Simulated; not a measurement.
# Mn2N: which magnetic order is lowest, part 2 of 2

Does Mn2N prefer parallel or opposed moments?

Plane-wave spin-polarised DFT; first run at PBEsol with U = 5.2 eV on Mn d; each input names its own settings.

So far, largest site moment (μB): step 2 (run 1 (ferro ++)) 3.49; step 3 (start 2: antiferro +−) 3.48; step 4 (order 3, typed as antiferro q=(0,1/2,1/2) +−−+) 3.51.

In doubt: couplings from runs with rigid moments are approximate, which bears on exchange couplings and what follows from them.

## Step 5: Order 4, typed as antiferro q=(0,1/2,1/2) +−+−

Level of this step: PBEsol with U = 5.2 eV on Mn d; plane-wave spin-polarised DFT, collinear, default PAW files, self-consistent single point.

A self-consistent run from these starting moments shows which magnetic state they lead to.

To compare like with like, the orbital state of the lowest run so far is carried over.

The cell is doubled to 6 atoms to hold this order.

Input file input.yaml:

```yaml
crystal:
  lattice:
    - [2.8242717409, 0.0, 0.0]
    - [-2.8242717408, 4.8917821496, 0.0]
    - [-1.4121358704, 2.4458910748, 4.401665]
  atoms:
    - { symbol: Mn, position: [0.33333333, 0.210752835, 0.245161], spin: 4.5 }
    - { symbol: Mn, position: [0.33333333, 0.710752835, 0.245161], spin: -4.5 }
    - { symbol: Mn, position: [0.66666667, 0.789247165, 0.754839], spin: 4.5 }
    - { symbol: Mn, position: [0.66666667, 0.289247165, 0.754839], spin: -4.5 }
    - { symbol: "N", position: [0.0, 0.75, 0.5] }
    - { symbol: "N", position: [0.0, 0.25, 0.5] }
magnetization:
  spin_polarized: true
kpoints:
  mp_grid: { grid: [12, 6, 12] }
hamiltonian:
  xc: pbesol
  hubbard:
    occupation_matrices:
      a0_more:
        matrix:
          - [0.9832, 0.0, -0.0007, -0.0051, 0.0]
          - [0.0, 0.9459, 0.0, 0.0, 0.0299]
          - [-0.0007, 0.0, 0.9425, 0.0347, 0.0]
          - [-0.0051, 0.0, 0.0347, 0.9616, 0.0]
          - [0.0, 0.0299, 0.0, 0.0, 0.9585]
      a0_less:
        matrix:
          - [0.1006, 0.0, 0.0092, 0.0156, 0.0]
          - [0.0, 0.1529, 0.0, 0.0, -0.0614]
          - [0.0092, 0.0, 0.1598, -0.074, 0.0]
          - [0.0156, 0.0, -0.074, 0.1134, 0.0]
          - [0.0, -0.0614, 0.0, 0.0, 0.1336]
      a1_more:
        matrix:
          - [0.9832, 0.0, -0.0007, -0.0051, 0.0]
          - [0.0, 0.9459, 0.0, 0.0, 0.0299]
          - [-0.0007, 0.0, 0.9425, 0.0347, 0.0]
          - [-0.0051, 0.0, 0.0347, 0.9616, 0.0]
          - [0.0, 0.0299, 0.0, 0.0, 0.9585]
      a1_less:
        matrix:
          - [0.1006, 0.0, 0.0092, 0.0156, 0.0]
          - [0.0, 0.1529, 0.0, 0.0, -0.0614]
          - [0.0092, 0.0, 0.1598, -0.074, 0.0]
          - [0.0156, 0.0, -0.074, 0.1134, 0.0]
          - [0.0, -0.0614, 0.0, 0.0, 0.1336]
    sites:
      - { site: 0, l: d, u_eff: 5.2, starting_ns: [{ spin: up, occupation_matrix: a0_more }, { spin: down, occupation_matrix: a0_less }] }
      - { site: 1, l: d, u_eff: 5.2, starting_ns: [{ spin: up, occupation_matrix: a0_less }, { spin: down, occupation_matrix: a0_more }] }
      - { site: 2, l: d, u_eff: 5.2, starting_ns: [{ spin: up, occupation_matrix: a1_more }, { spin: down, occupation_matrix: a1_less }] }
      - { site: 3, l: d, u_eff: 5.2, starting_ns: [{ spin: up, occupation_matrix: a1_less }, { spin: down, occupation_matrix: a1_more }] }
scf:
  occupations: { method: fermi_dirac, width: 0.05 }
  lower_state_search: "off"
checkpoint:
  write: ground.run
  compress: false
  write_wavefunctions: false
  write_every: 100000
```

Run with:

```
$ dft run input.yaml --threads 2 --pin off --max-ram 5120MiB --backend cpu --events-out ev --progress --plain --runs-dir out
```

Numbers of over 12 decimals in the logs are rounded to 6 here.

Output:

```text
[...]
Crystal: 6 atoms, lattice volume = 60.812 Å³
Basis set: ecut = 420 eV, 1187 PW (Γ)
Bands: 53, of which v1, the nominal top of the filled ones, is band 35 counted from 1 (34 counted from 0)
Symmetry: 4 space group operations
[...]
k-points: 242 of 864
[...]
Starting moments: Σ|m| = 18 μB on 4 of 6 sites
[...]
Free energy (F): -16221.939534 eV
[...]
Internal energy: -16221.926286 eV  (E = F + TS)
E sigma→0 (E₀):  -16221.932910 eV
Entropy (-TS):   -0.013248 eV (-2.208 meV/atom)
Fermi energy:    17.614148 eV
[...]
--- Specified on-site occupations, and those of the state reported ---
  electrons in the specified blocks: 21.8080 specified, 21.8868 found
[...]
Occupation matrices written to <dir>
[key lines of the parts left out:]
SCF converged after 14 iterations
Magnetization: 0.0000 μB (35.0000 up, 35.0000 down)
```

Elapsed: 58 s, on 2 threads of Arm Neoverse N1, shared host; peak memory 1.3 GiB; 1.9 min of CPU time.

The run ends antiferromagnetic, with moments up to 3.49 μB, 352 meV an atom below the first run in free energy.

## Step 6: Start 5: antiferro q=(0,1/2,1/2) +−−+

An open shell under U can end in several orbital states, so this order is run again from the occupation matrices of the lowest run so far.

Input file input.yaml:

```yaml
crystal:
  lattice:
    - [2.8242717409, 0.0, 0.0]
    - [-2.8242717408, 4.8917821496, 0.0]
    - [-1.4121358704, 2.4458910748, 4.401665]
  atoms:
    - { symbol: Mn, position: [0.33333333, 0.210752835, 0.245161], spin: 4.5 }
    - { symbol: Mn, position: [0.33333333, 0.710752835, 0.245161], spin: -4.5 }
    - { symbol: Mn, position: [0.66666667, 0.789247165, 0.754839], spin: -4.5 }
    - { symbol: Mn, position: [0.66666667, 0.289247165, 0.754839], spin: 4.5 }
    - { symbol: "N", position: [0.0, 0.75, 0.5] }
    - { symbol: "N", position: [0.0, 0.25, 0.5] }
magnetization:
  spin_polarized: true
kpoints:
  mp_grid: { grid: [12, 6, 12] }
hamiltonian:
  xc: pbesol
  hubbard:
    occupation_matrices:
      a0_more:
        matrix:
          - [0.9797, 0.0, 0.0042, -0.0028, 0.0]
          - [0.0, 0.9513, 0.0, 0.0, 0.0271]
          - [0.0042, 0.0, 0.9304, 0.0308, 0.0]
          - [-0.0028, 0.0, 0.0308, 0.9678, 0.0]
          - [0.0, 0.0271, 0.0, 0.0, 0.9626]
      a0_less:
        matrix:
          - [0.0852, 0.0, 0.0015, 0.0027, 0.0]
          - [0.0, 0.1884, 0.0, 0.0, -0.0662]
          - [0.0015, 0.0, 0.1522, -0.0702, 0.0]
          - [0.0027, 0.0, -0.0702, 0.1254, 0.0]
          - [0.0, -0.0662, 0.0, 0.0, 0.1289]
      a1_more:
        matrix:
          - [0.9797, 0.0, 0.0042, -0.0028, 0.0]
          - [0.0, 0.9513, 0.0, 0.0, 0.0271]
          - [0.0042, 0.0, 0.9304, 0.0308, 0.0]
          - [-0.0028, 0.0, 0.0308, 0.9678, 0.0]
          - [0.0, 0.0271, 0.0, 0.0, 0.9626]
      a1_less:
        matrix:
          - [0.0852, 0.0, 0.0015, 0.0027, 0.0]
          - [0.0, 0.1884, 0.0, 0.0, -0.0662]
          - [0.0015, 0.0, 0.1522, -0.0702, 0.0]
          - [0.0027, 0.0, -0.0702, 0.1254, 0.0]
          - [0.0, -0.0662, 0.0, 0.0, 0.1289]
    sites:
      - { site: 0, l: d, u_eff: 5.2, starting_ns: [{ spin: up, occupation_matrix: a0_more }, { spin: down, occupation_matrix: a0_less }] }
      - { site: 1, l: d, u_eff: 5.2, starting_ns: [{ spin: up, occupation_matrix: a0_less }, { spin: down, occupation_matrix: a0_more }] }
      - { site: 2, l: d, u_eff: 5.2, starting_ns: [{ spin: up, occupation_matrix: a1_less }, { spin: down, occupation_matrix: a1_more }] }
      - { site: 3, l: d, u_eff: 5.2, starting_ns: [{ spin: up, occupation_matrix: a1_more }, { spin: down, occupation_matrix: a1_less }] }
scf:
  occupations: { method: fermi_dirac, width: 0.05 }
  lower_state_search: "off"
checkpoint:
  write: ground.run
  compress: false
  write_wavefunctions: false
  write_every: 100000
```

Output:

```text
[...]
Crystal: 6 atoms, lattice volume = 60.812 Å³
Basis set: ecut = 420 eV, 1187 PW (Γ)
Bands: 53, of which v1, the nominal top of the filled ones, is band 35 counted from 1 (34 counted from 0)
Symmetry: 4 space group operations
[...]
k-points: 242 of 864
[...]
Starting moments: Σ|m| = 18 μB on 4 of 6 sites
[...]
Free energy (F): -16221.492991 eV
[...]
Internal energy: -16221.475371 eV  (E = F + TS)
E sigma→0 (E₀):  -16221.484181 eV
Entropy (-TS):   -0.017621 eV (-2.937 meV/atom)
Fermi energy:    17.880076 eV
[...]
--- Specified on-site occupations, and those of the state reported ---
  electrons in the specified blocks: 21.8876 specified, 21.8084 found
[...]
Occupation matrices written to <dir>
[key lines of the parts left out:]
SCF converged after 13 iterations
Magnetization: 0.0000 μB (35.0000 up, 35.0000 down)
```

Run time: 58 s. Hardware: 2 threads; peak memory 1.3 GiB.

The run ends antiferromagnetic, with moments up to 3.51 μB, 278 meV an atom below the first run in free energy.

It ends on the same state as the earlier run of this order.

## Step 7: Start 6: antiferro +−

The same order again, its shells started from the orbital state of the lowest run.

Input file input.yaml:

```yaml
crystal:
  lattice:
    - [2.8242717409, 0.0, 0.0]
    - [-1.4121358704, 2.4458910748, 0.0]
    - [0.0, 0.0, 4.401665]
  atoms:
    - { symbol: Mn, position: [0.33333333, 0.66666667, 0.245161], spin: 4.5 }
    - { symbol: Mn, position: [0.66666667, 0.33333333, 0.754839], spin: -4.5 }
    - { symbol: "N", position: [0.0, 0.0, 0.5] }
magnetization:
  spin_polarized: true
kpoints:
  mp_grid: { grid: [12, 12, 6] }
hamiltonian:
  xc: pbesol
  hubbard:
    occupation_matrices:
      a0_more:
        matrix:
          - [0.9797, 0.0, 0.0042, -0.0028, 0.0]
          - [0.0, 0.9513, 0.0, 0.0, 0.0271]
          - [0.0042, 0.0, 0.9304, 0.0308, 0.0]
          - [-0.0028, 0.0, 0.0308, 0.9678, 0.0]
          - [0.0, 0.0271, 0.0, 0.0, 0.9626]
      a0_less:
        matrix:
          - [0.0852, 0.0, 0.0015, 0.0027, 0.0]
          - [0.0, 0.1884, 0.0, 0.0, -0.0662]
          - [0.0015, 0.0, 0.1522, -0.0702, 0.0]
          - [0.0027, 0.0, -0.0702, 0.1254, 0.0]
          - [0.0, -0.0662, 0.0, 0.0, 0.1289]
      a1_more:
        matrix:
          - [0.9797, 0.0, 0.0042, -0.0028, 0.0]
          - [0.0, 0.9513, 0.0, 0.0, 0.0271]
          - [0.0042, 0.0, 0.9304, 0.0308, 0.0]
          - [-0.0028, 0.0, 0.0308, 0.9678, 0.0]
          - [0.0, 0.0271, 0.0, 0.0, 0.9626]
      a1_less:
        matrix:
          - [0.0852, 0.0, 0.0015, 0.0027, 0.0]
          - [0.0, 0.1884, 0.0, 0.0, -0.0662]
          - [0.0015, 0.0, 0.1522, -0.0702, 0.0]
          - [0.0027, 0.0, -0.0702, 0.1254, 0.0]
          - [0.0, -0.0662, 0.0, 0.0, 0.1289]
    sites:
      - { site: 0, l: d, u_eff: 5.2, starting_ns: [{ spin: up, occupation_matrix: a0_more }, { spin: down, occupation_matrix: a0_less }] }
      - { site: 1, l: d, u_eff: 5.2, starting_ns: [{ spin: up, occupation_matrix: a1_less }, { spin: down, occupation_matrix: a1_more }] }
scf:
  occupations: { method: fermi_dirac, width: 0.05 }
  lower_state_search: "off"
checkpoint:
  write: ground.run
  compress: false
  write_wavefunctions: false
  write_every: 100000
```

Output:

```text
Warning: crystal.symmetry: narrowed to the stabiliser of the occupation matrices — unitary ops 6 → 2, anti-unitary 6 → 2; lowered by the specified shells (site 0, l: d), (site 1, l: d); largest admitted image defect 4.2e-12, smallest excluded 2.7e-2 — at a splitting's scale: the group the occupation matrices' own texture admits
[...]
Crystal: 3 atoms, lattice volume = 30.406 Å³
[...]
Free energy (F): -8110.444896 eV
[...]
Internal energy: -8110.422641 eV  (E = F + TS)
E sigma→0 (E₀):  -8110.433768 eV
Entropy (-TS):   -0.022255 eV (-7.418 meV/atom)
Fermi energy:    17.630974 eV
[...]
--- Specified on-site occupations, and those of the state reported ---
  electrons in the specified blocks: 10.9438 specified, 10.9437 found
[...]
Occupation matrices written to <dir>
[key lines of the parts left out:]
SCF converged after 15 iterations
Magnetization: -0.0000 μB (17.5000 up, 17.5000 down)
```

The job ended after 56 s (2 threads; peak memory 0.67 GiB).

The run ends antiferromagnetic, with moments up to 3.48 μB, 177 meV an atom below the first run in free energy.

It ends on the same state as the earlier run of this order.

## Step 8: Start 7: ferro ++

An open shell under U can end in several orbital states, so this order is run again from the occupation matrices of the lowest run so far.

input.yaml: that of step 7 with these lines changed.

```diff
@@ -7,3 +7,3 @@
     - { symbol: Mn, position: [0.33333333, 0.66666667, 0.245161], spin: 4.5 }
-    - { symbol: Mn, position: [0.66666667, 0.33333333, 0.754839], spin: -4.5 }
+    - { symbol: Mn, position: [0.66666667, 0.33333333, 0.754839], spin: 4.5 }
     - { symbol: "N", position: [0.0, 0.0, 0.5] }
@@ -47,3 +47,3 @@
       - { site: 0, l: d, u_eff: 5.2, starting_ns: [{ spin: up, occupation_matrix: a0_more }, { spin: down, occupation_matrix: a0_less }] }
-      - { site: 1, l: d, u_eff: 5.2, starting_ns: [{ spin: up, occupation_matrix: a1_less }, { spin: down, occupation_matrix: a1_more }] }
+      - { site: 1, l: d, u_eff: 5.2, starting_ns: [{ spin: up, occupation_matrix: a1_more }, { spin: down, occupation_matrix: a1_less }] }
 scf:
```

Output:

```text
[...]
Crystal: 3 atoms, lattice volume = 30.406 Å³
Basis set: ecut = 420 eV, 591 PW (Γ)
Bands: 27, of which v1, the nominal top of the filled ones, is band 18 counted from 1 (17 counted from 0)
Symmetry: 4 space group operations
k-points: 242 of 864
[...]
Starting moments: Σ|m| = 9 μB on 2 of 3 sites
[...]
Free energy (F): -8109.913749 eV
[...]
Internal energy: -8109.898809 eV  (E = F + TS)
E sigma→0 (E₀):  -8109.906279 eV
Entropy (-TS):   -0.014941 eV (-4.980 meV/atom)
Fermi energy:    17.609072 eV
[...]
--- Specified on-site occupations, and those of the state reported ---
  electrons in the specified blocks: 10.9438 specified, 10.9436 found
[...]
Occupation matrices written to <dir>
[key lines of the parts left out:]
SCF converged after 15 iterations
Magnetization: 7.9457 μB (21.4728 up, 13.5272 down)
```

It took 32 s on 2 threads; peak memory 0.58 GiB; 62 s of CPU time.

The run ends ferromagnetic, with moments up to 3.49 μB.

It ends on the same state as the earlier run of this order.

## Step 9: Energies of the orders

Lowest of the starts tried; no proof of the ground state. Ranking, by row:

```
                 typed order        final state  order kept  energy over the lowest (meV an atom)  energy (meV a magnetic atom)  largest moment (μB)  net moment (μB a cell)  atoms
antiferro q=(0,1/2,1/2) +-+-  antiferromagnetic         yes                                     0                             0                3.493                       0      6
antiferro q=(0,1/2,1/2) +--+  antiferromagnetic         yes                                 74.42                         111.6                3.514                       0      6
                antiferro +-  antiferromagnetic         yes                                   175                         262.4                3.483                       0      3
                    ferro ++      ferromagnetic         yes                                   352                           528                3.491                   7.946      3
```

## Step 10: Against a Heisenberg model

Couplings from a run on the lowest state (rigid moments), the nearest shells, then any above a tenth of the largest J:

```
 pair  distance (Å)  mean J (meV)  range within the shell (meV)
Mn–Mn          2.70         -27.6                           7.9
Mn–Mn          2.77         -30.2                           6.8
Mn–Mn          2.82         -33.8                            25
Mn–Mn          3.91          2.79                           2.9
Mn–Mn          3.96          8.29                            22
Mn–Mn          4.40          4.15                             0
Mn–Mn          4.82          6.39                           8.5
Mn–Mn          4.86          4.29                           4.2
Mn–Mn          4.89          1.44                           6.4
Mn–Mn          6.29          3.17                           3.3
```

With E = −Σ J e·e over ordered pairs, summed pair by pair out to 6.90 Å, the orders cost (meV a magnetic atom):

```
                 typed order  self-consistent  from the couplings
antiferro q=(0,1/2,1/2) +-+-              0.0                 0.0
antiferro q=(0,1/2,1/2) +--+            111.6               -71.8
                antiferro +-            262.4               237.6
                    ferro ++            528.0               339.6
```

## Step 11: Summary of results

```
lowest state found                : antiferromagnetic (typed antiferro q=(0,1/2,1/2) +−+−)
largest site moment in that state : 3.49 μB
net moment a cell in that state   : 0 μB
next state                        : antiferromagnetic, 112 meV a magnetic atom higher
```

What this shows: Of the runs that finished, the antiferromagnetic state from the start «antiferro q=(0,1/2,1/2) +−+−» lies lowest, with moments up to 3.49 μB, 112 meV a magnetic atom below the next, another antiferromagnetic state. The moments on Mn change by no more than 1 % between the orders, so they keep their size. A coupling run on the lowest state with moments reads a negative rotation (-359 meV a cell at q = (0.00, 0.25, -0.38) of its cell, a point of a coarse mesh), so another order, collinear or not, may lie lower; for orders in the ranking the self-consistent energies outweigh this reading. The couplings rank the orders otherwise than the self-consistent runs; why was not tested.

**Limits.** The k meshes of the cells are not all equivalent, which blurs small differences. Only free energies at a smearing of 0.05 eV are compared; with states at the Fermi level the differences shift at zero width. Only 4 distinct end states were reached, which is no proof of the ground state: further patterns and wavevectors are not in the ranking. The cell is a computed entry of a database, at its computed volume; whether it is the phase that this substance takes at low temperature was not checked, so the results belong to this structure alone. The program's own search for lower states was off in the run that this rests on.

[Logs and program files are shortened in this print: banners, set-up blocks, solver, clock and traceback lines can be left out without a mark of their own.]

[Logs are printed without paths, hosts, clocks, repeated set-up lines and the standing remarks that a program may print on its own settings, such as how far it seeks lower states.]

[Hosts, paths, dates, database ids (printed as entryN), source tags and the programs' standing remarks are cut or masked in the printed files.]

[Where a cell is said to come from a database of computed structures, the database is the Materials Project.]
